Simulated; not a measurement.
# Cl_O (−1) in a 80-atom cell of In2O3 (R-3c), part 2 of 2

One charge state (−1) of a substitutional impurity in In2O3 (R-3c), run in a cell of 80 host atoms with 1 O taken out and 1 Cl put in.

Plane-wave PAW DFT, r2SCAN; relaxation and single points of a defect supercell at fixed charge in a uniform background.

So far: The starting structure; Relaxing the atoms, r2SCAN.

### 3. Levels and charges at this geometry

Level of this step: plane-wave PAW DFT, r2SCAN; single point of a charged defect supercell on the structure relaxed with r2SCAN; PAW set soft_1.

Defect states can disperse in a cell of this size, so the energy is taken again at a 2×2×2 shifted mesh, on the relaxed structure. This run also reports how far each state near the gap is spread.

The sampling is now a 2×2×2 shifted mesh.

qm1.point/input.yaml reads:

```yaml
crystal:
  checkpoint: "../qm1.relax.run"
  host: checkpoint
total_charge: -1
basis:
  ecutwfc: 500
  xc_grid: 2
hamiltonian:
  xc: r2scan
  pseudopotentials: { kind: paw, paw: { folder: soft_1 } }
kpoints:
  mp_grid: { grid: [2, 2, 2], shift: [0.5, 0.5, 0.5] }
scf:
  occupations: { method: fermi_dirac, width: 0.01 }
  max_iter: 80
output:
  forces: true
  eigenvalues: true
  charged_corrections:
    epsilon: [5.22, 5.22, 4.98]
    static_epsilon: [12.14, 12.14, 15.15]
    defect_position: [0.523294, 0.375, 0.726706]
  eigenstates: { localisation: true }
  populations: true
  band_densities: [{ bands: [v1, v1] }, { bands: [c1, c1] }]
  write_density: true
  write_potential: true
  volumetric_format: npy
  elf: true
checkpoint:
  read: "../qm1.relax.run"
  write: "../qm1.point.run"
  compress: false
  write_wavefunctions: false
  write_every: 100000
```

On the command line:

```bash
$ dft run input.yaml --threads 4 --pin off --max-ram 15073MiB --backend cpu --events-out ev --progress --plain --runs-dir out
```

Numbers of over 12 decimals in the logs are rounded to 6 here.

The log of the run:

```text
[...]
crystal.checkpoint: the structure is that of <dir>, a `relax` run, at its step 6: its result, under r2scan at a charge of -1 e; 80 atoms read, 0 with a starting moment; crystal.structure_sha256 for this input is
[...]
Crystal: 80 atoms, lattice volume = 1020.616 Å³
Basis set: ecut = 500 eV, 25859 PW (Γ), exchange–correlation on 180×180×180 points (8 copies of the dense FFT grid, shifted against one another)
Bands: 433, of which v1, the nominal top of the filled ones, is band 353 counted from 1 (352 counted from 0)
Symmetry: 1 space group operations
[...]
k-points: 4 of 8 (time reversal used)
[...]
Stability of the state it starts from, as read at its close in the unpolarized treatment: not read negative (Ritz values of 1 − χ₀K, real part plus size of imaginary part, from 1.0 to 1.1, by its mixing steps under no symmetry)
[...]
SCF iter   6: F=-207396.024935 eV  HF=-207396.024935 eV  |F-HF|=2.62e-10  |Δ(HF+E_count)|=   1.26e-8  Δρ=9.96e-7  dr2=8.77e-9  dr2_τ=6.46e-10  ethr=1.42e-11  ⟨swp⟩=8.5  Hψ=9869  notcnv=0
SCF 1 converged in 6 iterations: F = -207396.024935 eV  dr2 = 8.77e-9
[...]
SCF converged after 6 iterations
Free energy (F): -207396.024935 eV
[...]
Internal energy: -207396.024935 eV  (E = F + TS)
E sigma→0 (E₀):  -207396.024935 eV
Fermi energy:    12.154760 eV
[...]
--- Forces (eV/Å), atoms counted from 1 ---
  atom   1  In     0.00144439     0.00126711    -0.00508961
  atom   2  In    -0.00385737    -0.00222563    -0.00462839
  [... 3 atoms left out ...]
  atom   6  O     -0.00522303     0.02685923     0.00348456
  [... 4 atoms left out ...]
  atom  11  In    -0.00140872    -0.00891769    -0.01588053
  atom  12  In    -0.00719816    -0.00588555     0.01371135
  [... 5 atoms left out ...]
  atom  18  O      0.01176137     0.01994531     0.00615430
  atom  19  O     -0.01253410     0.00359537     0.00582562
  [... 17 atoms left out ...]
  atom  37  O      0.02704016     0.00845534    -0.00352659
  atom  38  O      0.01201907     0.02020744    -0.00620630
  [... 14 atoms left out ...]
  atom  53  In     0.00364220    -0.00668892    -0.01183104
  [... 1 atom left out ...]
  atom  55  Cl    -0.00434155    -0.00265845     0.00374201
  [... 18 atoms left out ...]
  atom  74  In    -0.00608001    -0.00257624     0.00727527
  [... 6 atoms left out ...]
  max |Σ_I F_I| component: 5.25e-4 eV/Å
[...]
F Makov-Payne    = n/a  (the rows are of the electrons' constant alone; dft place-levels tells what screens the charge)
[...]
--- Band table (eV) ---
[...]
[... further k-points left out ...]
--- Löwdin populations: 80 sites ---
  site symbol       q [e]
     0     In     11.7732
     1     In     11.7788
  [... 3 atoms left out ...]
     5      O      6.7919
  [... 4 atoms left out ...]
    10     In     11.8262
    11     In     11.8262
  [... 5 atoms left out ...]
    17      O      6.7933
    18      O      6.7903
  [... 17 atoms left out ...]
    36      O      6.7919
    37      O      6.7933
  [... 14 atoms left out ...]
    52     In     11.8433
  [... 1 atom left out ...]
    54     Cl      7.0693
  [... 18 atoms left out ...]
    73     In     11.8433
  [... 6 atoms left out ...]
  spilling = 0.003727 (of n_electrons = 706.000000)
--- Band densities, each state counted as filled ---
  window                                       electrons  max residual (eV)  cut levels
  bands: [v1, v1]                               2.000000             1.6e-9           0
  bands: [c1, c1]                               2.000000             2.0e-4           0
```

The job ended after 4 min (4 threads of Arm Neoverse V2, shared host; peak memory 9.5 GiB; 16 min of CPU time).

In the SCF lines HF is the Harris–Foulkes energy and dr2 the Hartree energy of the density residual, in eV; the loop may stop once dr2 is under the threshold and the program's other checks hold. Hψ counts applications of the Hamiltonian.

Under r2SCAN at a 2×2×2 shifted mesh the largest force component on this structure is 0.03 eV/Å.

States next to the filling edge at the first k-point, on the run's own zero (eigenstates.tsv). The participation number counts the atoms that a state is spread over, of 80; bands count from 0.

| spin | band | energy (eV) | occupation | participation | largest share on | share |
| --- | --- | --- | --- | --- | --- | --- |
| both | 347 | 8.547 | 2.00 | 39.2 | O47 | 0.06 |
| both | 348 | 8.556 | 2.00 | 44.8 | O20 | 0.04 |
| both | 349 | 8.590 | 2.00 | 43.9 | O30 | 0.04 |
| both | 350 | 8.598 | 2.00 | 34.8 | O17 | 0.05 |
| both | 351 | 8.610 | 2.00 | 35.6 | O30 | 0.05 |
| both | 352 | 10.857 | 2.00 | 79.4 | In11 | 0.02 |
| both | 353 | 12.675 | 0.00 | 79.3 | In11 | 0.02 |
| both | 354 | 13.882 | 0.00 | 53.5 | In12 | 0.06 |
| both | 355 | 13.965 | 0.00 | 69.0 | In73 | 0.02 |
| both | 356 | 13.997 | 0.00 | 69.3 | In44 | 0.03 |
| both | 357 | 14.107 | 0.00 | 66.7 | In74 | 0.03 |

Under r2SCAN at the first k-point of a 2×2×2 shifted mesh, the highest filled state is spread over 79 of 80 atoms, and the lowest empty one, 1.82 eV above it, is spread over 79 of 80 atoms.

Löwdin populations of the atoms near the centre, and their excess over far atoms of the same element, which can also hold differences between inequivalent host sites (the log counts sites from 0):

| atom | distance from the centre (Å) | electrons | excess |
| --- | --- | --- | --- |
| Cl55 | 0.21 | 7.069 | - |
| In11 | 2.44 | 11.826 | 0.052 |
| In12 | 2.44 | 11.826 | 0.052 |
| In53 | 2.53 | 11.843 | 0.069 |
| In74 | 2.53 | 11.843 | 0.069 |
| O6 | 2.80 | 6.792 | 0.000 |
| O37 | 2.80 | 6.792 | 0.000 |
| O18 | 2.96 | 6.793 | 0.001 |

Smooth density of the highest filled band in the bc plane at fractional x = 0.523, through the centre, with atoms of O and In and Cl within 0.45 Å of it.

Ten even steps from '0' (0.02 × 1e-2 Å⁻³) to '9' (2.89 × 1e-2 Å⁻³), each cell a mean:
```
000000000000000000000000000000000
000000000000001100000000000000000
000000000000011100000000000001110
000000000000001000000000000000110
001100000000000000010000000000000
001310000012210000023100000252000
000120000001111000001100000179400
010000000000111000000000000013300
011000000000000000000000000000000
100000000000000000100010000000000
110001000000000000010001000000000
011001000000000000000001000000000
000000000000000000000000000000000
000000000000011000000000000000000
000000000000111100000000000000110
000000000000011100000000000000110
000000000000000000010000000000000
001220000014410000033100000253000
000121000003871000001100000169400
010000000000242000000000000013310
011100000000000000000000000000000
100001000000000001000000000000000
110001000000000001100010000000000
011111100000000000110000000000000
```
Columns run along b (11.6 Å), rows up along c (11.6 Å). Atoms in or near the plane, at fractional coordinates: O at (0.13, 0.27), O at (0.12, 0.77), O at (0.62, 0.28), O at (0.63, 0.77), In at (0.07, 0.07), O at (0.38, 0.23), In at (0.07, 0.57), Cl at (0.38, 0.71), In at (0.57, 0.07), O at (0.88, 0.23), O at (0.88, 0.73).

Smooth density of the lowest empty band in the bc plane at fractional x = 0.523, through the centre, with atoms of O and In and Cl within 0.45 Å of it.

Ten steps, logarithmic in the rise over the least value, from '0' (0.02 × 1e-2 Å⁻³) to '9' (3.33 × 1e-2 Å⁻³), each cell a mean:
```
344444432222344444444433222223443
333333322223345543333333223334444
321122221123455543212222222344554
211111110001244432111123221234444
125541110123212321355312212343333
225764111255653111367632223788522
323564211156665311145542222699842
444322111025665422332222222267742
444443211101454223444432222112212
542344321100000024443444221111124
554244432111110123443344311112234
455544432222333223444444421112334
444444432223444332334444432222344
333333333334455543223334443333444
322223332234555542112233333344554
311112332112345531111123322234454
213432232124323432455323322342344
224664222257873222367632323688523
322565222248996223245532332699842
444322112224775234432211232267742
444443212221122134433322222212212
543344321122222344313442212221123
554344431111233445533443211122234
455544432111234444554443221122333
```
Columns run along b (11.6 Å), rows up along c (11.6 Å). Atoms in or near the plane, at fractional coordinates: O at (0.13, 0.27), O at (0.12, 0.77), O at (0.62, 0.28), O at (0.63, 0.77), In at (0.07, 0.07), O at (0.38, 0.23), In at (0.07, 0.57), Cl at (0.38, 0.71), In at (0.57, 0.07), O at (0.88, 0.23), O at (0.88, 0.73).

ELF in the bc plane at fractional x = 0.523, through the centre, with atoms of O and In and Cl within 0.45 Å of it. It is the smooth field of the valence electrons, not physical close to the nuclei.

Values, 13 rows by 16 columns, each cell a mean:
```
0.03 0.06 0.10 0.09 0.15 0.24 0.16 0.09 0.04 0.05 0.09 0.09 0.13 0.20 0.15 0.07
0.26 0.24 0.06 0.04 0.10 0.15 0.15 0.14 0.24 0.25 0.06 0.04 0.09 0.14 0.19 0.14
0.52 0.78 0.56 0.11 0.57 0.79 0.56 0.17 0.50 0.79 0.57 0.12 0.43 0.70 0.45 0.13
0.21 0.66 0.78 0.31 0.42 0.74 0.61 0.64 0.22 0.65 0.78 0.35 0.26 0.69 0.65 0.45
0.16 0.17 0.30 0.15 0.07 0.50 0.80 0.81 0.24 0.18 0.28 0.17 0.06 0.26 0.61 0.43
0.17 0.09 0.16 0.11 0.30 0.18 0.21 0.36 0.15 0.17 0.13 0.14 0.29 0.34 0.11 0.10
0.07 0.14 0.15 0.10 0.27 0.28 0.12 0.04 0.03 0.10 0.16 0.15 0.24 0.49 0.30 0.06
0.06 0.05 0.06 0.06 0.06 0.14 0.19 0.13 0.10 0.06 0.06 0.08 0.07 0.12 0.16 0.11
0.35 0.54 0.23 0.05 0.26 0.39 0.21 0.14 0.47 0.63 0.27 0.05 0.24 0.39 0.20 0.14
0.33 0.78 0.75 0.22 0.40 0.73 0.66 0.26 0.37 0.78 0.74 0.21 0.38 0.74 0.66 0.28
0.14 0.35 0.63 0.35 0.12 0.56 0.71 0.53 0.15 0.32 0.56 0.27 0.11 0.56 0.71 0.57
0.17 0.10 0.15 0.09 0.13 0.11 0.28 0.27 0.16 0.08 0.15 0.09 0.16 0.11 0.28 0.29
0.12 0.16 0.17 0.13 0.44 0.45 0.13 0.04 0.11 0.16 0.17 0.13 0.44 0.43 0.12 0.04
```
Columns run along b (11.6 Å), rows up along c (11.6 Å). Atoms in or near the plane, at fractional coordinates: O at (0.13, 0.27), O at (0.12, 0.77), O at (0.62, 0.28), O at (0.63, 0.77), In at (0.07, 0.07), O at (0.38, 0.23), In at (0.07, 0.57), Cl at (0.38, 0.71), In at (0.57, 0.07), O at (0.88, 0.23), O at (0.88, 0.73).

### 4. Summary of results

```json
{
 "charge": "−1",
 "total moment": "none, the run has no spin polarisation",
 "energy gained in the first finished relaxation of this state as set up": "5.40 eV, from the randomly displaced start",
 "largest displacement from the ideal sites": "0.40 Å",
 "neighbours of Cl55": "In 2.43, In 2.43, In 2.60, In 2.60, O 2.98, O 2.98, O 3.01, O 3.01 Å",
 "move of Cl55 off its site": "0.21 Å",
 "highest filled state at the first k-point": "spread over 79 of 80 atoms",
 "lowest empty state at the first k-point": "1.82 eV above it, spread over 79 of 80 atoms"
}
```

What this shows: At charge −1 the cell relaxes by 5.40 eV from its start (a figure that depends in part on that start) in its first finished relaxation; after the last one (r2SCAN) atoms stand up to 0.40 Å from the ideal sites; at the first k-point the highest filled state is spread over 79 of 80 atoms and the lowest empty one lies 1.82 eV above it. The energy fell by 5.405 eV from the randomly displaced start; against the sites as typed, In74 ends farthest off, by 0.40 Å, once the mean shift is taken out. Limits: r2SCAN makes the gap too small and tends to spread out bound carriers; spin–orbit coupling, which can matter with heavy atoms, is left out.

[Logs are printed without paths, hosts, clocks, repeated set-up lines and the standing remarks that a program may print on its own settings, such as how far it seeks lower states.]

[Hosts, paths, dates, database ids (printed as entryN), source tags and the programs' standing remarks are cut or masked in the printed files.]

[A defect's name tells the site on which it was built; relaxed atoms can leave that site.]

[For some hosts the program warned that the k-mesh of the response run may be too coarse for force constants and the static dielectric constant; such warnings are not shown here.]
